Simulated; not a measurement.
## LaMnO3: parallel and opposed starts: cost of one run

PBEsol with U = 4 eV on Mn d; plane-wave spin-polarised DFT, collinear, default PAW files, self-consistent single point. The cell holds 20 atoms.

To compare like with like, the orbital state of the lowest run so far is carried over.

The cell is doubled to 20 atoms to hold this order.

File input.yaml:

```yaml
crystal:
  lattice:
    - [2.7504, 1.5879441804, 4.4253333333]
    - [-5.5008, 3.1758883608, 8.8506666666]
    - [-2.7504, -1.5879441804, 8.8506666666]
  atoms:
    - { symbol: La, position: [0.75, 0.0, 0.75] }
    - { symbol: La, position: [0.75, 0.5, 0.75] }
    - { symbol: La, position: [0.25, 0.0, 0.25] }
[... 11 atom lines left out ...]
    - { symbol: O, position: [0.1933, 0.77835, 0.75] }
    - { symbol: O, position: [0.1933, 0.27835, 0.75] }
    - { symbol: O, position: [0.75, 0.9433, 0.3067] }
    - { symbol: O, position: [0.75, 0.4433, 0.3067] }
    - { symbol: O, position: [0.3067, 0.27835, 0.1933] }
    - { symbol: O, position: [0.3067, 0.77835, 0.1933] }
magnetization:
  spin_polarized: true
kpoints:
  mp_grid: { grid: [8, 4, 8] }
hamiltonian:
  xc: pbesol
  hubbard:
    occupation_matrices:
      a2_more:
        matrix:
          - [0.9934, 0.0, 0.0, 0.0, 0.0]
          - [0.0, 0.8592, 0.0, 0.0607, -0.0786]
          - [0.0, 0.0, 0.8592, -0.0786, -0.0607]
          - [0.0, 0.0607, -0.0786, 0.9212, 0.0]
          - [0.0, -0.0786, -0.0607, 0.0, 0.9212]
      a2_less:
        matrix:
          - [0.0777, 0.0, 0.0, 0.0, 0.0]
          - [0.0, 0.1648, 0.0, -0.031, 0.0561]
          - [0.0, 0.0, 0.1648, 0.0561, 0.031]
          - [0.0, -0.031, 0.0561, 0.1238, 0.0]
          - [0.0, 0.0561, 0.031, 0.0, 0.1238]
      a3_more:
        matrix:
          - [0.9934, 0.0, 0.0, 0.0, 0.0]
          - [0.0, 0.8592, 0.0, -0.0607, -0.0786]
          - [0.0, 0.0, 0.8592, -0.0786, 0.0607]
          - [0.0, -0.0607, -0.0786, 0.9212, 0.0]
          - [0.0, -0.0786, 0.0607, 0.0, 0.9212]
      a3_less:
        matrix:
          - [0.0777, 0.0, 0.0, 0.0, 0.0]
          - [0.0, 0.1648, 0.0, 0.031, 0.0561]
          - [0.0, 0.0, 0.1648, 0.0561, -0.031]
          - [0.0, 0.031, 0.0561, 0.1238, 0.0]
          - [0.0, 0.0561, -0.031, 0.0, 0.1238]
    sites:
      - { site: 4, l: d, u_eff: 4.0, starting_ns: [{ spin: up, occupation_matrix: a2_more }, { spin: down, occupation_matrix: a2_less }] }
      - { site: 5, l: d, u_eff: 4.0, starting_ns: [{ spin: up, occupation_matrix: a2_less }, { spin: down, occupation_matrix: a2_more }] }
      - { site: 6, l: d, u_eff: 4.0, starting_ns: [{ spin: up, occupation_matrix: a3_less }, { spin: down, occupation_matrix: a3_more }] }
      - { site: 7, l: d, u_eff: 4.0, starting_ns: [{ spin: up, occupation_matrix: a3_more }, { spin: down, occupation_matrix: a3_less }] }
    projectors: ortho-atomic
scf:
  occupations: { method: fermi_dirac, width: 0.05 }
  lower_state_search: "off"
checkpoint:
  write: ground.run
  compress: false
  write_wavefunctions: false
  write_every: 100000
```

The run is started by

```console
$ dft run input.yaml --threads 4 --pin off --max-ram 15360MiB --backend cpu --events-out ev --progress --plain --runs-dir out
```

The cutoff in use is 420 eV. For reference, a run of the same kind (10 atoms, 90 k-points, 59 bands, 2,253 plane waves and two spins; 15 SCF cycles) took 34 s and 1.4 GiB on the same hardware.

What time and memory should one allow on 4 threads of Arm Neoverse V1, shared host?

A cutoff of 420 eV is a sphere of radius 10.5 Å⁻¹, so a cell of 232 Å³ holds about V·G³/6π² = 4,533 plane waves. Symmetry cuts the 8×4×8 mesh from 256 to 86 points. The run has 86 k-points, 117 bands, 4,511 plane waves and two spins. Taking the work of a cycle as k-points × spins × bands × plane waves, that is 3.8 times the reference, or 2.2 min at the reference's 15 cycles. The run needed as many. One copy of the wavefunctions takes 1.4 GiB at 16 bytes a coefficient, against 0.36 GiB in the reference; grids, projectors and work arrays come on top. Measured: about 77 s, with a peak of 3.7 GiB. The run was quicker than this simple count says.

[Logs and program files are shortened in this print: banners, set-up blocks, solver, clock and traceback lines can be left out without a mark of their own.]

[Logs are printed without paths, hosts, clocks, repeated set-up lines and the standing remarks that a program may print on its own settings, such as how far it seeks lower states.]

[Hosts, paths, dates, database ids (printed as entryN), source tags and the programs' standing remarks are cut or masked in the printed files.]

[Where a cell is said to come from a database of computed structures, the database is the Materials Project.]
